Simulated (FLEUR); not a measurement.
# Magnetic state of MnS (Rambergite) from several starts

A self-consistent run ends on one state, which hangs on the start. Several orders of MnS (Rambergite) are started in FLEUR and their energies compared.

Main program and level: FLEUR MaX-R8.1; PBE with U = 4 eV on Mn d; all-electron FLAPW, Dirac cores, scalar-relativistic bands.

The database entry behind the starting cell differs from later determinations by our own check (about 0.3 % short against later determinations), so it need not match the best structure at ambient conditions.

### 1. Starting point

Symmetry: P6_3mc, No. 186, hexagonal system. The conventional cell has a = 3.976 Å, b = 3.976 Å, c = 6.432 Å, α = 90.00°, β = 90.00°, γ = 120.00°. Nearest to Mn lie 4 S at 2.41 to 2.48 Å. S has 4 Mn at 2.41 to 2.48 Å nearest. Farther neighbours and most contacts between anions are not listed.

### 2. Run 1 (ferro ++)

The parallel start is the test of whether parallel moments hold. The U counters the self-interaction that shrinks the moments of a localised shell.

inpgen writes inp.xml from crystal.txt; cutoffs, mixing, functional, smearing and local orbitals are then set in the file. The k list default-1 (kpts.xml, not shown) is a Γ-centred 10×10×6 mesh; where the ranks do not divide the number of points, some are split in two of half the weight.

File inp.xml:

```
<?xml version="1.0" encoding="UTF-8" standalone="no"?>
<fleurInput fleurInputVersion="0.39">
   <comment>
      MnS
   </comment>
   <calculationSetup>
      <cutoffs Kmax="4.29" Gmax="12.9" GmaxXC="12.9" numbands="0"/>
      <scfLoop itmax="120" minDistance="0.0001" maxIterBroyd="15" imix="Anderson" alpha="0.05" precondParam="0.0" spinf="2.0" sdNocoIR="T"/>
      <coreElectrons ctail="T" frcor="F" kcrel="0" coretail_lmax="0"/>
      <xcFunctional name="pbe" relativisticCorrections="F"/>
      <magnetism jspins="2"/>
      <soc l_soc="F" theta="0.0" phi="0.0" spav="F"/>
      <expertModes spex="0" secvar="F"/>
      <geometryOptimization l_f="F" forcealpha="1.0" forcemix="BFGS" epsdisp="0.00001" epsforce="0.00001"/>
      <ldaU l_linMix="F" mixParam="0.05" spinf="1.0"/>
   </calculationSetup>
   <cell>
      <bzIntegration valenceElectrons="42.0" mode="hist" fermiSmearingEnergy="0.00367493">
         <kPointListSelection listName="default-1"/>
         <xi:include xmlns:xi="http://www.w3.org/2001/XInclude" href="kpts.xml"> </xi:include>
      </bzIntegration>
      <xi:include xmlns:xi="http://www.w3.org/2001/XInclude" href="sym.xml"> </xi:include>
      <bulkLattice scale="1.0">
         <bravaisMatrix>
            <row-1>    7.5135510713529081     0.0000000000188973     0.0000000000000000</row-1>
            <row-2>   -3.7567755356859025     6.5069261004216132     0.0000000000000000</row-2>
            <row-3>    0.0000000000000000     0.0000000000000000    12.1547184334272007</row-3>
         </bravaisMatrix>
      </bulkLattice>
   </cell>
   <atomSpecies>
      <species name="Manganese 4.500" element="Mn" atomicNumber="25">
         <mtSphere radius="2.69" gridPoints="889" logIncrement="0.014"/>
         <atomicCutoffs lmax="10" lnonsphr="8"/>
         <electronConfig flipSpins="F">
            <coreConfig>(1s1/2) (2s1/2) (2p1/2) (2p3/2)</coreConfig>
            <valenceConfig>(3s1/2) (3p1/2) (3p3/2) (4s1/2) (3d3/2) (3d5/2)</valenceConfig>
            <stateOccupation state="(3d3/2)" spinUp="1.75" spinDown="0.25"/>
            <stateOccupation state="(3d5/2)" spinUp="3.0" spinDown="0.0"/>
         </electronConfig>
         <energyParameters s="4" p="4" d="3" f="4"/>
         <ldaU l="2" U="4.0" J="0.0" l_amf="F"/>
         <lo type="SCLO" l="0" n="3" eDeriv="0"/>
         <lo type="SCLO" l="1" n="3" eDeriv="0"/>
      </species>
      <species name="Sulfur (S)" element="S" atomicNumber="16">
         <mtSphere radius="1.75" gridPoints="579" logIncrement="0.02"/>
         <atomicCutoffs lmax="6" lnonsphr="4"/>
         <electronConfig flipSpins="F">
            <coreConfig>(1s1/2) (2s1/2) (2p1/2) (2p3/2)</coreConfig>
            <valenceConfig>(3s1/2) (3p1/2) (3p3/2)</valenceConfig>
            <stateOccupation state="(3p1/2)" spinUp="0.666667" spinDown="0.666667"/>
            <stateOccupation state="(3p3/2)" spinUp="1.333333" spinDown="1.333333"/>
         </electronConfig>
         <energyParameters s="3" p="3" d="3" f="4"/>
      </species>
   </atomSpecies>
   <atomGroups>
      <atomGroup species="Manganese 4.500">
         <relPos label="                   1">1.000/3.000 -1.000/3.000 .0000000000</relPos>
         <relPos label="                   2">-1.000/3.000 1.000/3.000 1.000/2.000</relPos>
         <force calculate="T" relaxXYZ="TTT"/>
      </atomGroup>
      <atomGroup species="Sulfur (S)">
         <relPos label="                   3">1.000/3.000 -1.000/3.000 .3850000000</relPos>
         <relPos label="                   4">-1.000/3.000 1.000/3.000 -.1150000000</relPos>
         <force calculate="T" relaxXYZ="TTT"/>
      </atomGroup>
   </atomGroups>
   <output dos="F" band="F" slice="F">
      <bandDOS minEnergy="-.5*Htr" maxEnergy="0.5*Htr" sigma="0.015" storeEVData="T"/>
      <plotting iplot="0" polar="F">
         <plot TwoD="T" vec1="  1.0  0.0  0.0" vec2="  0.0  1.0  0.0" vec3="  0.0  0.0  1.0" zero="  0.0  0.0  0.0" file="plot"/>
      </plotting>
      <moessbauerParams electricFieldGradient="F" isomerShift="F" coreHyperfine="F" valenceHyperfine="F"/>
   </output>
</fleurInput>
```

File crystal.txt:

```
MnS
&input film=F cartesian=F /
3.97599999997  0.00000000001  0.00000000000
-1.98799999999  3.44331700542  0.00000000000
0.00000000000  0.00000000000  6.43200000000
1.8897261246
1.0 1.0 1.0

4
25 0.33333333333  0.66666666667  0.00000000000 : 4.500
25 0.66666666667  0.33333333333  0.50000000000 : 4.500
16 0.33333333333  0.66666666667  0.38500000000
16 0.66666666667  0.33333333333  0.88500000000

&kpt div1=10 div2=10 div3=6 gamma=T /
```

Started as:

```console
$ OMP_NUM_THREADS=1 inpgen -f crystal.txt > inpgen.log  # inp.xml is then edited as shown
$ OMP_NUM_THREADS=1 mpirun -n 4 fleur_MPI > fleur.log
```

The program printed:

```text
Welcome to FLEUR        (www.flapw.de)
      MaX-Release 8.1          (www.max-centre.eu)

 ========== k-point set info ==========
 Selected k-point list: default-1
 k-point list type: mesh
 10 x 10 x 6
 Number of k points: 56

 ------------Calculation Setup---------------------------
 Number of MPI-tasks      :            4
 Number of PE/node        :            4
 Number of OMP-threads    :            1
 k-points in parallel     :            4
 pe's per k-point         :            1
 No of k-point loops      :           14
 Eigenvalue solver        :       lapack
 Number of basis functions:          832
 Approximate size of matrices (H+S) per k-point:         0.021 GB
 --------------------------------------------------------
 no density matrix found ... skipping LDA+U
 Reset of history
 Iteration:     1   Distance:       9.01268253 me/bohr^3
 Iteration:     2   Distance:       8.64868764 me/bohr^3
 Iteration:     3   Distance:       7.96372409 me/bohr^3
 Iteration:     4   Distance:       4.05606859 me/bohr^3
 Iteration:     5   Distance:       1.99309805 me/bohr^3
 Iteration:     6   Distance:       1.64680868 me/bohr^3
 Iteration:     7   Distance:       0.32864820 me/bohr^3
 Iteration:     8   Distance:       0.31715918 me/bohr^3
 Iteration:     9   Distance:       0.05491143 me/bohr^3
 Iteration:    10   Distance:       0.03942703 me/bohr^3
 Iteration:    11   Distance:       0.00746245 me/bohr^3
 Iteration:    12   Distance:       0.00675491 me/bohr^3
 Iteration:    13   Distance:       0.00239325 me/bohr^3
 Iteration:    14   Distance:       0.00082558 me/bohr^3
 Iteration:    15   Distance:       0.00052031 me/bohr^3
 Iteration:    16   Distance:       0.00010804 me/bohr^3
 Iteration:    17   Distance:       0.00009824 me/bohr^3

 ********************************************************************
 Run finished successfully
 Stop message:
   all done
 ********************************************************************

--- out.xml (last complete iteration) ---
<iteration numberForCurrentRun="   17" overallNumber="   17">
         [... left out ...]
         <bandgap value="1.4973972004" units="eV"/>
         <sumValenceSingleParticleEnergies value="-30.4664769752" units="Htr"/>
         <FermiEnergy value="0.2043236141" units="Htr"/>
         <valenceDensity>
            <mtCharges spin="1">
               <mtCharge atomType="1" total="9.4652676" s="1.2547270" p="3.3018794" d="4.8656456" f="0.0306840"/>
               <mtCharge atomType="2" total="1.5515449" s="0.5477226" p="0.9888071" d="0.0137704" f="0.0010410"/>
            </mtCharges>
            <mtCharges spin="2">
               <mtCharge atomType="1" total="4.7368767" s="1.1870323" p="3.2123861" d="0.2950996" f="0.0298798"/>
               <mtCharge atomType="2" total="1.5129852" s="0.5418392" p="0.9688516" d="0.0021663" f="0.0000863"/>
            </mtCharges>
            <spinDependentCharge spin="1" total="26.0000000" interstitial="3.9663750" mtSpheres="22.0336250"/>
            <spinDependentCharge spin="2" total="16.0000000" interstitial="3.5002762" mtSpheres="12.4997238"/>
            <totalCharge value="42.0000000000"/>
         </valenceDensity>
         [... left out ...]
         <allElectronCharges>
            <spinDependentCharge spin="1" total="46.0000000" interstitial="3.9677177" mtSpheres="42.0322823"/>
            <spinDependentCharge spin="2" total="36.0000000" interstitial="3.5016170" mtSpheres="32.4983829"/>
            <totalCharge value="81.9999999849"/>
         </allElectronCharges>
         <magneticMomentsInMTSpheres units="muBohr">
            <globalMagMoment atomType="1" vec="0.00000   0.00000   4.72839"/>
            <localMagMoment atomType="1" vec="0.00000   0.00000   4.72839"/>
            <globalMagMoment atomType="2" vec="0.00000   0.00000   0.03856"/>
            <localMagMoment atomType="2" vec="0.00000   0.00000   0.03856"/>
         </magneticMomentsInMTSpheres>
         <moessbauerParams unitsHFF="kG" unitsIS="e/bohr^3" unitsEFG="Htr/bohr^2">
         </moessbauerParams>
         <totalEnergy value="    -3115.7079982728" units="Htr">
            <sumOfEigenvalues value="    -1799.3970647666">
               <coreElectrons value="-1768.9305877914"/>
               <valenceElectrons value="-30.4664769752"/>
            </sumOfEigenvalues>
            <densityCoulombPotentialIntegral value="-4745.2906678979"/>
            <densityEffectivePotentialIntegral value="-4947.6341929721"/>
            <chargeDenXCDenIntegral value="-156.1426288268"/>
            <FockExchangeEnergyValence value="0.0000000000"/>
            <FockExchangeEnergyCore value="0.0000000000"/>
            <atomTypeDependentContributions atomType="1">
               <electronNucleiInteractionDifferentMTs value="2765.3522534751"/>
               <MadelungTerm value="-12.1015869541"/>
            </atomTypeDependentContributions>
            <atomTypeDependentContributions atomType="2">
               <electronNucleiInteractionDifferentMTs value="933.1254768641"/>
               <MadelungTerm value="-25.2770884728"/>
            </atomTypeDependentContributions>
            <dftUCorrection value="-0.6992420635"/>
            <tkbTimesEntropy value="0.0000000823"/>
            <freeEnergy value="-3115.7079983551"/>
            <extrapolationTo0K value="-3115.7079983140"/>
         </totalEnergy>
         <ldaUDensityMatrix>
            <densityMatrixFor spin="1" atomType="1" uIndex="1" l="2" U="4.00000000" J="0.00000000">
               (+0.97464,+0.00000) (+0.00000,+0.00000) (+0.00000,+0.00000) (+0.00001,-0.00594) (+0.00000,+0.00000)
               (+0.00000,+0.00000) (+0.96860,+0.00000) (+0.00000,+0.00000) (+0.00000,+0.00000) (+0.00001,+0.00594)
               (+0.00000,+0.00000) (+0.00000,+0.00000) (+0.97916,+0.00000) (+0.00000,+0.00000) (+0.00000,+0.00000)
               (+0.00001,+0.00594) (+0.00000,+0.00000) (+0.00000,+0.00000) (+0.96860,+0.00000) (+0.00000,+0.00000)
               (+0.00000,+0.00000) (+0.00001,-0.00594) (+0.00000,+0.00000) (+0.00000,+0.00000) (+0.97464,+0.00000)
            </densityMatrixFor>
            <densityMatrixFor spin="2" atomType="1" uIndex="1" l="2" U="4.00000000" J="0.00000000">
               (+0.06732,+0.00000) (+0.00000,+0.00000) (+0.00000,+0.00000) (+0.00019,-0.02690) (+0.00000,+0.00000)
               (+0.00000,+0.00000) (+0.03950,+0.00000) (+0.00000,+0.00000) (+0.00000,+0.00000) (+0.00019,+0.02690)
               (+0.00000,+0.00000) (+0.00000,+0.00000) (+0.08145,+0.00000) (+0.00000,+0.00000) (+0.00000,+0.00000)
               (+0.00019,+0.02690) (+0.00000,+0.00000) (+0.00000,+0.00000) (+0.03950,+0.00000) (+0.00000,+0.00000)
               (+0.00000,+0.00000) (+0.00019,-0.02690) (+0.00000,+0.00000) (+0.00000,+0.00000) (+0.06732,+0.00000)
            </densityMatrixFor>
         </ldaUDensityMatrix>
         <ldaUDensityMatrixConvergence>
            <distance spin="1" distance="0.000001"/>
            <distance spin="2" distance="0.000001"/>
         </ldaUDensityMatrixConvergence>
         <densityConvergence units="me/bohr^3">
            <chargeDensity spin="1" distance="0.0000668425"/>
            <chargeDensity spin="2" distance="0.0000553942"/>
            <overallChargeDensity distance="0.0000982407"/>
            <spinDensity distance="0.0000736318"/>
         </densityConvergence>
      </iteration>
```

Wall time 9.1 min (4 MPI ranks of AMD EPYC 7571, shared host); peak memory 0.44 GiB.

Spin moment in the muffin-tin sphere by atom:

| atom | spin moment in the muffin-tin sphere (μB) |
| --- | --- |
| Mn1 | 4.73 |
| Mn2 | 4.73 |
| S3 | 0.04 |
| S4 | 0.04 |

This step gave:

```yaml
free_energy: -84782.7338 eV
program_s_band_gap_on_this_mesh_in_a_metal_only_a_level_spacing: 1.497 eV
magnetization: 10 μB
final_state: ferromagnetic
```

After 17 cycles the largest moment stands at 4.73 μB.

### 3. Run 2 (antiferro q=(0,1/2,0) +--+)

An opposed order shows whether neighbours prefer unlike signs.

This order needs a doubled cell of 8 atoms. The mesh is halved along the doubled vector, so that both cells sample the same points. The k list default-1 (kpts.xml, not shown) is a Γ-centred 10×5×6 mesh.

Changes to inp.xml since step 2:

```diff
@@ -17,3 +17,3 @@
    <cell>
-      <bzIntegration valenceElectrons="42.0" mode="hist" fermiSmearingEnergy="0.00367493">
+      <bzIntegration valenceElectrons="84.0" mode="hist" fermiSmearingEnergy="0.00367493">
          <kPointListSelection listName="default-1"/>
@@ -24,4 +24,4 @@
          <bravaisMatrix>
-            <row-1>    7.5135510713529081     0.0000000000188973     0.0000000000000000</row-1>
-            <row-2>   -3.7567755356859025     6.5069261004216132     0.0000000000000000</row-2>
+            <row-1>    7.5135510714095997     0.0000000000000000     0.0000000000000000</row-1>
+            <row-2>   -7.5135510714095997    13.0138522007676372     0.0000000000000000</row-2>
             <row-3>    0.0000000000000000     0.0000000000000000    12.1547184334272007</row-3>
@@ -39,2 +39,16 @@
             <stateOccupation state="(3d5/2)" spinUp="3.0" spinDown="0.0"/>
+         </electronConfig>
+         <energyParameters s="4" p="4" d="3" f="4"/>
+         <ldaU l="2" U="4.0" J="0.0" l_amf="F"/>
+         <lo type="SCLO" l="0" n="3" eDeriv="0"/>
+         <lo type="SCLO" l="1" n="3" eDeriv="0"/>
+      </species>
+      <species name="Manganese -4.500" element="Mn" atomicNumber="25">
+         <mtSphere radius="2.69" gridPoints="889" logIncrement="0.014"/>
+         <atomicCutoffs lmax="10" lnonsphr="8"/>
+         <electronConfig flipSpins="F">
+            <coreConfig>(1s1/2) (2s1/2) (2p1/2) (2p3/2)</coreConfig>
+            <valenceConfig>(3s1/2) (3p1/2) (3p3/2) (4s1/2) (3d3/2) (3d5/2)</valenceConfig>
+            <stateOccupation state="(3d3/2)" spinUp="0.25" spinDown="1.75"/>
+            <stateOccupation state="(3d5/2)" spinUp="0.0" spinDown="3.0"/>
          </electronConfig>
@@ -59,4 +73,9 @@
       <atomGroup species="Manganese 4.500">
-         <relPos label="                   1">1.000/3.000 -1.000/3.000 .0000000000</relPos>
-         <relPos label="                   2">-1.000/3.000 1.000/3.000 1.000/2.000</relPos>
+         <relPos label="                   1">1.000/3.000 1.000/3.000 .0000000000</relPos>
+         <relPos label="                   4">-1.000/3.000 -1.000/3.000 1.000/2.000</relPos>
+         <force calculate="T" relaxXYZ="TTT"/>
+      </atomGroup>
+      <atomGroup species="Manganese -4.500">
+         <relPos label="                   2">1.000/3.000 -1.000/6.000 .0000000000</relPos>
+         <relPos label="                   3">-1.000/3.000 1.000/6.000 1.000/2.000</relPos>
          <force calculate="T" relaxXYZ="TTT"/>
@@ -64,4 +83,9 @@
       <atomGroup species="Sulfur (S)">
-         <relPos label="                   3">1.000/3.000 -1.000/3.000 .3850000000</relPos>
-         <relPos label="                   4">-1.000/3.000 1.000/3.000 -.1150000000</relPos>
+         <relPos label="                   5">1.000/3.000 1.000/3.000 .3850000000</relPos>
+         <relPos label="                   8">-1.000/3.000 -1.000/3.000 -.1150000000</relPos>
+         <force calculate="T" relaxXYZ="TTT"/>
+      </atomGroup>
+      <atomGroup species="Sulfur (S)">
+         <relPos label="                   6">1.000/3.000 -1.000/6.000 .3850000000</relPos>
+         <relPos label="                   7">-1.000/3.000 1.000/6.000 -.1150000000</relPos>
          <force calculate="T" relaxXYZ="TTT"/>
```

File crystal.txt:

```
MnS
&input film=F cartesian=F /
3.97600000000  0.00000000000  0.00000000000
-3.97600000000  6.88663401080  0.00000000000
0.00000000000  0.00000000000  6.43200000000
1.8897261246
1.0 1.0 1.0

8
25 0.33333333340  0.33333333340  0.00000000000 : 4.500
25 0.33333333335  0.83333333335  0.00000000000 : -4.500
25 0.66666666665  0.16666666665  0.50000000000 : -4.500
25 0.66666666660  0.66666666660  0.50000000000 : 4.500
16 0.33333333340  0.33333333340  0.38500000000
16 0.33333333335  0.83333333335  0.38500000000
16 0.66666666665  0.16666666665  0.88500000000
16 0.66666666660  0.66666666660  0.88500000000

&kpt div1=10 div2=5 div3=6 gamma=T /
```

The program printed:

```text
[banner, memory and clock lines left out]
Welcome to FLEUR        (www.flapw.de)
      MaX-Release 8.1          (www.max-centre.eu)

 ========== k-point set info ==========
 Selected k-point list: default-1
 k-point list type: mesh
 10 x 5 x 6
 Number of k points: 104

 [... set-up left out ...]
 no density matrix found ... skipping LDA+U
 Reset of history
 Iteration:     1   Distance:       8.84881393 me/bohr^3
 Iteration:     2   Distance:       8.60810713 me/bohr^3
 Iteration:     3   Distance:       7.93036201 me/bohr^3
 Iteration:     4   Distance:       4.13924906 me/bohr^3
 Iteration:     5   Distance:       2.23635372 me/bohr^3

--- out.xml (last complete iteration) ---
<iteration numberForCurrentRun="    5" overallNumber="    5">
         [... left out ...]
         <bandgap value="2.8499914058" units="eV"/>
         <sumValenceSingleParticleEnergies value="-60.9654676025" units="Htr"/>
         <FermiEnergy value="0.1354839496" units="Htr"/>
         [... left out ...]
         <magneticMomentsInMTSpheres units="muBohr">
            <globalMagMoment atomType="1" vec="0.00000   0.00000   4.61747"/>
            <globalMagMoment atomType="2" vec="0.00000   0.00000  -4.61747"/>
            <globalMagMoment atomType="3" vec="0.00000   0.00000  -0.00006"/>
            <globalMagMoment atomType="4" vec="0.00000   0.00000   0.00006"/>
         </magneticMomentsInMTSpheres>
         [... left out ...]
         <totalEnergy value="    -6231.4247458201" units="Htr">
            <sumOfEigenvalues value="    -3598.4390015600">
               <coreElectrons value="-3537.4735339575"/>
               <valenceElectrons value="-60.9654676025"/>
            </sumOfEigenvalues>
         [... left out ...]
            <freeEnergy value="-6231.4247458201"/>
            <extrapolationTo0K value="-6231.4247458201"/>
         </totalEnergy>
         [... left out ...]
         <ldaUDensityMatrixConvergence>
            <distance spin="1" distance="0.079644"/>
            <distance spin="2" distance="0.079644"/>
         </ldaUDensityMatrixConvergence>
         <densityConvergence units="me/bohr^3">
            <chargeDensity spin="1" distance="1.2698517767"/>
            <chargeDensity spin="2" distance="1.2698518017"/>
            <overallChargeDensity distance="2.2363537153"/>
            <spinDensity distance="1.2036678636"/>
         </densityConvergence>
      </iteration>
```

The job ended after 44 min (4 MPI ranks; peak memory 1.4 GiB).

The run was cut off at its time limit.

(Part 1 of 3 ends here.)

[Logs and program files are shortened in this print: banners, set-up blocks, solver, clock and traceback lines can be left out without a mark of their own.]

[Logs are printed without paths, hosts, clocks, repeated set-up lines and the standing remarks that a program may print on its own settings, such as how far it seeks lower states.]

[Hosts, paths, dates, database ids (printed as entryN), source tags and the programs' standing remarks are cut or masked in the printed files.]

[Where a cell is said to come from a database of computed structures, the database is the Materials Project.]
